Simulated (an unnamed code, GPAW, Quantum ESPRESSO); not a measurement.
# Bands by layer and vacuum level of monolayer GaS, part 5 of 9

How far below the vacuum do the levels of monolayer GaS lie, and where along the normal do they sit?

unnamed code, Quantum ESPRESSO 7.5 and GPAW 26.7.0; DFT, LDA, plane-wave PAW, default files, scalar-relativistic (the session's first sound run).

So far. Step 4 (Bands by layer): The largest force component on a free atom is 0.084 eV/Å. The relaxation held a dispersion term that this run leaves out, so the two needn't agree; the term doesn't enter the levels.

## 7. Projected DOS and spectra

Level of this step: DFT, LDA, plane waves, ultrasoft GBRV pseudopotentials, scalar-relativistic (Quantum ESPRESSO).

projwfc.x splits the states by atom and shell, which the spectra need, since each shell has its own cross section.

Input file projwfc.in:

```
&projwfc
  prefix = 'pes'
  outdir = './tmp'
  filpdos = 'pes'
  ngauss = 0
  degauss = 0.00882
  DeltaE = 0.05
  Emin = -30.1
  Emax = 11.9
/
```

Started as:

```sh
> OMP_NUM_THREADS=1 mpirun -n 4 projwfc.x -in projwfc.in > projwfc.out
```

The program printed:

```text
[banner, memory and clock lines left out]
Program PROJWFC v.7.5 starts

          URL

     ./tmp/pes.save/

     IMPORTANT: XC functional enforced from input :
     Exchange-correlation= PZ
                           (   1   1   0   0   0   0   0)
     Any further DFT definition will be discarded
     Please, verify this is what you really want

     negative rho (up, down):  3.413E-04 0.000E+00

     Gaussian broadening (read from input): ngauss,degauss=   0    0.008820

     Calling projwave ....
     one sub-group per band group will be used

     linear algebra parallelized on   4 procs

  Problem Sizes
  natomwfc =           32
  nx       =           16
  nbnd     =           33
  nkstot   =           19
  npwx     =         1635
  nkb      =           72

     Atomic states used for projection
     (read from pseudopotential files):

     state #   1: atom   1 (S  ), wfc  1 (l=0 m= 1)
     state #   2: atom   1 (S  ), wfc  2 (l=1 m= 1)
     state #   3: atom   1 (S  ), wfc  2 (l=1 m= 2)
     state #   4: atom   1 (S  ), wfc  2 (l=1 m= 3)
     state #   5: atom   2 (Ga ), wfc  1 (l=1 m= 1)
     state #   6: atom   2 (Ga ), wfc  1 (l=1 m= 2)
     state #   7: atom   2 (Ga ), wfc  1 (l=1 m= 3)
     state #   8: atom   2 (Ga ), wfc  2 (l=2 m= 1)
     state #   9: atom   2 (Ga ), wfc  2 (l=2 m= 2)
     state #  10: atom   2 (Ga ), wfc  2 (l=2 m= 3)
     state #  11: atom   2 (Ga ), wfc  2 (l=2 m= 4)
     state #  12: atom   2 (Ga ), wfc  2 (l=2 m= 5)
     state #  13: atom   2 (Ga ), wfc  3 (l=0 m= 1)
     state #  14: atom   2 (Ga ), wfc  4 (l=1 m= 1)
     state #  15: atom   2 (Ga ), wfc  4 (l=1 m= 2)
     state #  16: atom   2 (Ga ), wfc  4 (l=1 m= 3)
     state #  17: atom   3 (Ga ), wfc  1 (l=1 m= 1)
     state #  18: atom   3 (Ga ), wfc  1 (l=1 m= 2)
     state #  19: atom   3 (Ga ), wfc  1 (l=1 m= 3)
     state #  20: atom   3 (Ga ), wfc  2 (l=2 m= 1)
     state #  21: atom   3 (Ga ), wfc  2 (l=2 m= 2)
     state #  22: atom   3 (Ga ), wfc  2 (l=2 m= 3)
     state #  23: atom   3 (Ga ), wfc  2 (l=2 m= 4)
     state #  24: atom   3 (Ga ), wfc  2 (l=2 m= 5)
     state #  25: atom   3 (Ga ), wfc  3 (l=0 m= 1)
     state #  26: atom   3 (Ga ), wfc  4 (l=1 m= 1)
     state #  27: atom   3 (Ga ), wfc  4 (l=1 m= 2)
     state #  28: atom   3 (Ga ), wfc  4 (l=1 m= 3)
     state #  29: atom   4 (S  ), wfc  1 (l=0 m= 1)
     state #  30: atom   4 (S  ), wfc  2 (l=1 m= 1)
     state #  31: atom   4 (S  ), wfc  2 (l=1 m= 2)
     state #  32: atom   4 (S  ), wfc  2 (l=1 m= 3)

 k =   0.0000000000  0.0000000000  0.0000000000
==== e(   1) =   -94.79287 eV ====
     psi = 0.250*[#   6]+0.250*[#   7]+0.250*[#  18]+0.250*[#  19]
    |psi|^2 = 1.000
==== e(   2) =   -94.79287 eV ====
     psi = 0.250*[#   6]+0.250*[#   7]+0.250*[#  18]+0.250*[#  19]
    |psi|^2 = 1.000
==== e(   3) =   -94.79115 eV ====
     psi = 0.250*[#   6]+0.250*[#   7]+0.250*[#  18]+0.250*[#  19]
    |psi|^2 = 1.000
==== e(   4) =   -94.79115 eV ====
     psi = 0.250*[#   6]+0.250*[#   7]+0.250*[#  18]+0.250*[#  19]
    |psi|^2 = 1.000
==== e(   5) =   -94.76242 eV ====
     psi = 0.500*[#   5]+0.500*[#  17]
    |psi|^2 = 1.000
==== e(   6) =   -94.74186 eV ====
     psi = 0.500*[#   5]+0.500*[#  17]
    |psi|^2 = 1.000
==== e(   7) =   -15.94083 eV ====
     psi = 0.470*[#   8]+0.470*[#  20]+0.020*[#   1]+0.020*[#  29]+0.004*[#  13]
          +0.004*[#  25]+0.003*[#   2]+0.003*[#  30]+0.002*[#  14]+0.002*[#  26]

    |psi|^2 = 1.000
==== e(   8) =   -15.75168 eV ====
     psi = 0.186*[#   9]+0.186*[#  10]+0.186*[#  21]+0.186*[#  22]+0.063*[#  11]
          +0.063*[#  12]+0.063*[#  23]+0.063*[#  24]+0.001*[#   3]+0.001*[#   4]
          +0.001*[#  31]+0.001*[#  32]
    |psi|^2 = 0.999
==== e(   9) =   -15.75168 eV ====
     psi = 0.186*[#   9]+0.186*[#  10]+0.186*[#  21]+0.186*[#  22]+0.063*[#  11]
          +0.063*[#  12]+0.063*[#  23]+0.063*[#  24]+0.001*[#   3]+0.001*[#   4]
          +0.001*[#  31]+0.001*[#  32]
    |psi|^2 = 0.999
==== e(  10) =   -15.72259 eV ====
     psi = 0.236*[#  11]+0.236*[#  12]+0.236*[#  23]+0.236*[#  24]+0.012*[#   9]
          +0.012*[#  10]+0.012*[#  21]+0.012*[#  22]+0.002*[#   3]+0.002*[#   4]
          +0.002*[#  31]+0.002*[#  32]
    |psi|^2 = 0.999
==== e(  11) =   -15.72259 eV ====
     psi = 0.236*[#  11]+0.236*[#  12]+0.236*[#  23]+0.236*[#  24]+0.012*[#   9]
          +0.012*[#  10]+0.012*[#  21]+0.012*[#  22]+0.002*[#   3]+0.002*[#   4]
          +0.002*[#  31]+0.002*[#  32]
    |psi|^2 = 0.999
==== e(  12) =   -15.64894 eV ====
     psi = 0.186*[#  11]+0.186*[#  12]+0.186*[#  23]+0.186*[#  24]+0.064*[#   9]
          +0.064*[#  10]+0.064*[#  21]+0.064*[#  22]
    |psi|^2 = 1.000
==== e(  13) =   -15.64894 eV ====
     psi = 0.186*[#  11]+0.186*[#  12]+0.186*[#  23]+0.186*[#  24]+0.064*[#   9]
          +0.064*[#  10]+0.064*[#  21]+0.064*[#  22]
    |psi|^2 = 1.000
==== e(  14) =   -15.62159 eV ====
     psi = 0.394*[#   8]+0.394*[#  20]+0.068*[#   1]+0.068*[#  29]+0.024*[#  13]
          +0.024*[#  25]+0.010*[#  14]+0.010*[#  26]+0.005*[#   2]+0.005*[#  30]

    |psi|^2 = 1.000
==== e(  15) =   -15.49913 eV ====
     psi = 0.237*[#   9]+0.237*[#  10]+0.237*[#  21]+0.237*[#  22]+0.012*[#  11]
          +0.012*[#  12]+0.012*[#  23]+0.012*[#  24]
    |psi|^2 = 1.000
==== e(  16) =   -15.49913 eV ====
     psi = 0.237*[#   9]+0.237*[#  10]+0.237*[#  21]+0.237*[#  22]+0.012*[#  11]
          +0.012*[#  12]+0.012*[#  23]+0.012*[#  24]
    |psi|^2 = 1.000
[...]
psi = 0.312*[#   1]+0.312*[#  29]+0.147*[#  13]+0.147*[#  25]+0.027*[#   8]
          +0.027*[#  20]+0.007*[#  14]+0.007*[#  26]+0.007*[#   2]+0.007*[#  30]

[...]
psi = 0.267*[#   1]+0.267*[#  29]+0.103*[#   8]+0.103*[#  20]+0.068*[#  14]
          +0.068*[#  26]+0.061*[#  13]+0.061*[#  25]+0.002*[#   2]+0.002*[#  30]

[...]
psi = 0.176*[#  14]+0.176*[#  26]+0.147*[#  13]+0.147*[#  25]+0.115*[#   2]
          +0.115*[#  30]+0.060*[#   1]+0.060*[#  29]
[...]
psi = 0.353*[#   2]+0.353*[#  30]+0.100*[#  13]+0.100*[#  25]+0.038*[#   1]
          +0.038*[#  29]+0.005*[#  14]+0.005*[#  26]+0.003*[#   8]+0.003*[#  20]

[...]
psi = 0.216*[#   3]+0.216*[#   4]+0.216*[#  31]+0.216*[#  32]+0.030*[#  15]
          +0.030*[#  16]+0.030*[#  27]+0.030*[#  28]+0.001*[#  11]+0.001*[#  12]
          +0.001*[#  23]+0.001*[#  24]
[...]
psi = 0.216*[#   3]+0.216*[#   4]+0.216*[#  31]+0.216*[#  32]+0.030*[#  15]
          +0.030*[#  16]+0.030*[#  27]+0.030*[#  28]+0.001*[#  11]+0.001*[#  12]
          +0.001*[#  23]+0.001*[#  24]
[...]
+0.007*[#  32]
[...]
+0.004*[#  30]
[...]
+0.006*[#  31]+0.006*[#  32]+0.005*[#   1]+0.005*[#  29]
[...]
+0.002*[#  30]
[...]
k =   0.0000000000  0.2886751346  0.0000000000
[...]
psi = 0.250*[#   6]+0.250*[#   7]+0.250*[#  18]+0.250*[#  19]
[...]
psi = 0.250*[#   6]+0.250*[#   7]+0.250*[#  18]+0.250*[#  19]
[...]
psi = 0.250*[#   6]+0.250*[#   7]+0.250*[#  18]+0.250*[#  19]
[...]
psi = 0.250*[#   6]+0.250*[#   7]+0.250*[#  18]+0.250*[#  19]
[...]
psi = 0.500*[#   5]+0.500*[#  17]
[...]
psi = 0.500*[#   5]+0.500*[#  17]
[...]
+0.009*[#   1]+0.009*[#  29]+0.003*[#  13]+0.003*[#  25]
[...]
+0.001*[#  30]
[...]
+0.003*[#  20]
[...]
+0.034*[#  27]+0.034*[#  28]+0.011*[#  13]+0.011*[#  25]
[...]
k =   0.0000000000  0.3849001795  0.0000000000
[...]
psi = 0.500*[#   5]+0.500*[#  17]
[...]
psi = 0.500*[#   5]+0.500*[#  17]
[...]
+0.004*[#   1]+0.004*[#  29]+0.002*[#  13]+0.002*[#  25]
[...]
+0.012*[#  13]+0.012*[#  25]+0.009*[#   1]+0.009*[#  29]
[...]
+0.012*[#  31]+0.012*[#  32]+0.005*[#   1]+0.005*[#  29]
[...]
k =   0.0000000000  0.4811252244  0.0000000000
[...]
psi = 0.500*[#   5]+0.500*[#  17]
[...]
psi = 0.500*[#   5]+0.500*[#  17]
[...]
+0.003*[#   1]+0.003*[#  29]+0.002*[#  13]+0.002*[#  25]
[...]
+0.003*[#  31]+0.003*[#  32]+0.002*[#   2]+0.002*[#  30]
[...]
+0.021*[#  27]+0.021*[#  28]+0.013*[#   1]+0.013*[#  29]
[...]
k =   0.0000000000 -0.5773502692  0.0000000000
[...]
psi = 0.500*[#   5]+0.500*[#  17]
[...]
psi = 0.500*[#   5]+0.500*[#  17]
[...]
+0.002*[#   1]+0.002*[#  29]+0.002*[#  13]+0.002*[#  25]
[...]
k =   0.0833333333  0.1443375673  0.0000000000
[...]
psi = 0.500*[#   5]+0.500*[#  17]
[...]
k =   0.0833333333  0.2405626122  0.0000000000
[...]
k =   0.0833333333  0.3367876571  0.0000000000
[...]
k =   0.0833333333  0.4330127019  0.0000000000
[...]
psi = 0.500*[#   5]+0.500*[#  17]
[...]
psi = 0.500*[#   5]+0.500*[#  17]
[...]
k =   0.0833333333  0.5292377468  0.0000000000
[...]
psi = 0.500*[#   5]+0.500*[#  17]
[...]
psi = 0.500*[#   5]+0.500*[#  17]
[...]
+0.026*[#  10]+0.026*[#  21]+0.026*[#  22]
[...]
+0.031*[#  12]+0.031*[#  23]+0.031*[#  24]
[...]
+0.004*[#  14]+0.004*[#  26]+0.002*[#   2]+0.002*[#  30]
[...]
+0.003*[#  31]+0.003*[#  32]+0.002*[#   1]+0.002*[#  29]
[...]
k =   0.1666666667  0.2886751346  0.0000000000
[...]
psi = 0.250*[#   6]+0.250*[#   7]+0.250*[#  18]+0.250*[#  19]
[...]
psi = 0.250*[#   6]+0.250*[#   7]+0.250*[#  18]+0.250*[#  19]
[...]
psi = 0.250*[#   6]+0.250*[#   7]+0.250*[#  18]+0.250*[#  19]
[...]
psi = 0.250*[#   6]+0.250*[#   7]+0.250*[#  18]+0.250*[#  19]
[...]
psi = 0.500*[#   5]+0.500*[#  17]
[...]
psi = 0.500*[#   5]+0.500*[#  17]
[...]
+0.002*[#   2]+0.002*[#  30]
[...]
+0.004*[#   1]+0.004*[#  29]+0.002*[#  13]+0.002*[#  25]
[...]
+0.001*[#  31]+0.001*[#  32]
[...]
+0.046*[#  10]+0.046*[#  21]+0.046*[#  22]
[...]
+0.005*[#   1]+0.005*[#  29]
[...]
+0.024*[#  12]+0.024*[#  23]+0.024*[#  24]
[...]
+0.002*[#  13]+0.002*[#  25]+0.001*[#   1]+0.001*[#  29]
[...]
+0.003*[#  28]
[...]
+0.013*[#  28]
[...]
+0.037*[#  27]+0.037*[#  28]+0.002*[#  13]+0.002*[#  25]
[...]
+0.021*[#  13]+0.021*[#  25]+0.002*[#   1]+0.002*[#  29]
[...]
+0.001*[#  10]+0.001*[#  21]+0.001*[#  22]
[...]
+0.002*[#  25]
[...]
+0.001*[#  16]+0.001*[#  27]+0.001*[#  28]
[...]
+0.008*[#  26]
[...]
+0.001*[#  28]
[...]
+0.009*[#   1]+0.009*[#  29]+0.002*[#  13]+0.002*[#  25]
[...]
+0.011*[#  30]
[...]
+0.013*[#  31]+0.013*[#  32]
[...]
+0.002*[#  30]
[...]
+0.002*[#   4]+0.002*[#  31]+0.002*[#  32]
[...]
psi = 0.057*[#  15]+0.057*[#  16]+0.057*[#  27]+0.057*[#  28]+0.015*[#   3]
[...]
+0.003*[#  13]+0.003*[#  25]
[...]
k =   0.1666666667  0.3849001795  0.0000000000
[...]
psi = 0.250*[#   6]+0.250*[#   7]+0.250*[#  18]+0.250*[#  19]
[...]
psi = 0.250*[#   6]+0.250*[#   7]+0.250*[#  18]+0.250*[#  19]
[...]
psi = 0.250*[#   6]+0.250*[#   7]+0.250*[#  18]+0.250*[#  19]
[...]
psi = 0.250*[#   6]+0.250*[#   7]+0.250*[#  18]+0.250*[#  19]
[...]
psi = 0.500*[#   5]+0.500*[#  17]
    |psi|^2 = 1.000
==== e(   6) =   -94.74172 eV ====
     psi = 0.500*[#   5]+0.500*[#  17]
    |psi|^2 = 1.000
==== e(   7) =   -15.99942 eV ====
     psi = 0.112*[#   9]+0.112*[#  10]+0.112*[#  21]+0.112*[#  22]+0.087*[#  11]
[...]
+0.003*[#  28]+0.002*[#  13]+0.002*[#  25]+0.001*[#   2]+0.001*[#  30]
          +0.001*[#  14]+0.001*[#  26]
    |psi|^2 = 0.999
==== e(   8) =   -15.96544 eV ====
     psi = 0.139*[#  11]+0.139*[#  12]+0.139*[#  23]+0.139*[#  24]+0.073*[#   9]
          +0.073*[#  10]+0.073*[#  21]+0.073*[#  22]+0.050*[#   1]+0.050*[#  29]
          +0.011*[#   8]+0.011*[#  20]+0.004*[#  15]+0.004*[#  16]+0.004*[#  27]
          +0.004*[#  28]+0.002*[#  13]+0.002*[#  25]+0.002*[#   2]+0.002*[#  30]
          +0.002*[#  14]+0.002*[#  26]
    |psi|^2 = 1.000
==== e(   9) =   -15.85557 eV ====
     psi = 0.447*[#   8]+0.447*[#  20]+0.018*[#   9]+0.018*[#  10]+0.018*[#  21]
          +0.018*[#  22]+0.007*[#  11]+0.007*[#  12]+0.007*[#  23]+0.007*[#  24]
          +0.002*[#   1]+0.002*[#  29]+0.001*[#  13]+0.001*[#  25]
    |psi|^2 = 0.999
==== e(  10) =   -15.74530 eV ====
     psi = 0.204*[#   9]+0.204*[#  10]+0.204*[#  21]+0.204*[#  22]+0.044*[#  11]
          +0.044*[#  12]+0.044*[#  23]+0.044*[#  24]+0.001*[#   3]+0.001*[#   4]
          +0.001*[#  31]+0.001*[#  32]
    |psi|^2 = 0.999
==== e(  11) =   -15.69974 eV ====
     psi = 0.136*[#  11]+0.136*[#  12]+0.136*[#  23]+0.136*[#  24]+0.109*[#   9]
          +0.109*[#  10]+0.109*[#  21]+0.109*[#  22]+0.004*[#   8]+0.004*[#  20]
          +0.001*[#   1]+0.001*[#   3]+0.001*[#   4]+0.001*[#  29]+0.001*[#  31]
          +0.001*[#  32]
    |psi|^2 = 1.000
==== e(  12) =   -15.64770 eV ====
     psi = 0.221*[#  11]+0.221*[#  12]+0.221*[#  23]+0.221*[#  24]+0.028*[#   9]
          +0.028*[#  10]+0.028*[#  21]+0.028*[#  22]
    |psi|^2 = 0.999
==== e(  13) =   -15.61442 eV ====
     psi = 0.221*[#  11]+0.221*[#  12]+0.221*[#  23]+0.221*[#  24]+0.027*[#   9]
```

This step gave:

* gap from the DOS mesh: 2.103 eV
* share of occupied states in no projected shell: 0.0024 of the occupied states in the window

(Part 5 of 9 ends here.)

[Logs are printed without paths, hosts, clocks, repeated set-up lines and the standing remarks that a program may print on its own settings, such as how far it seeks lower states.]

[Hosts, paths, dates, database ids (printed as entryN), source tags and the programs' standing remarks are cut or masked in the printed files.]

[Maps of the electrostatic potential energy from the unnamed code leave out the sawtooth potential of an applied field or a dipole correction, so their vacuum need not be flat; work functions include it.]
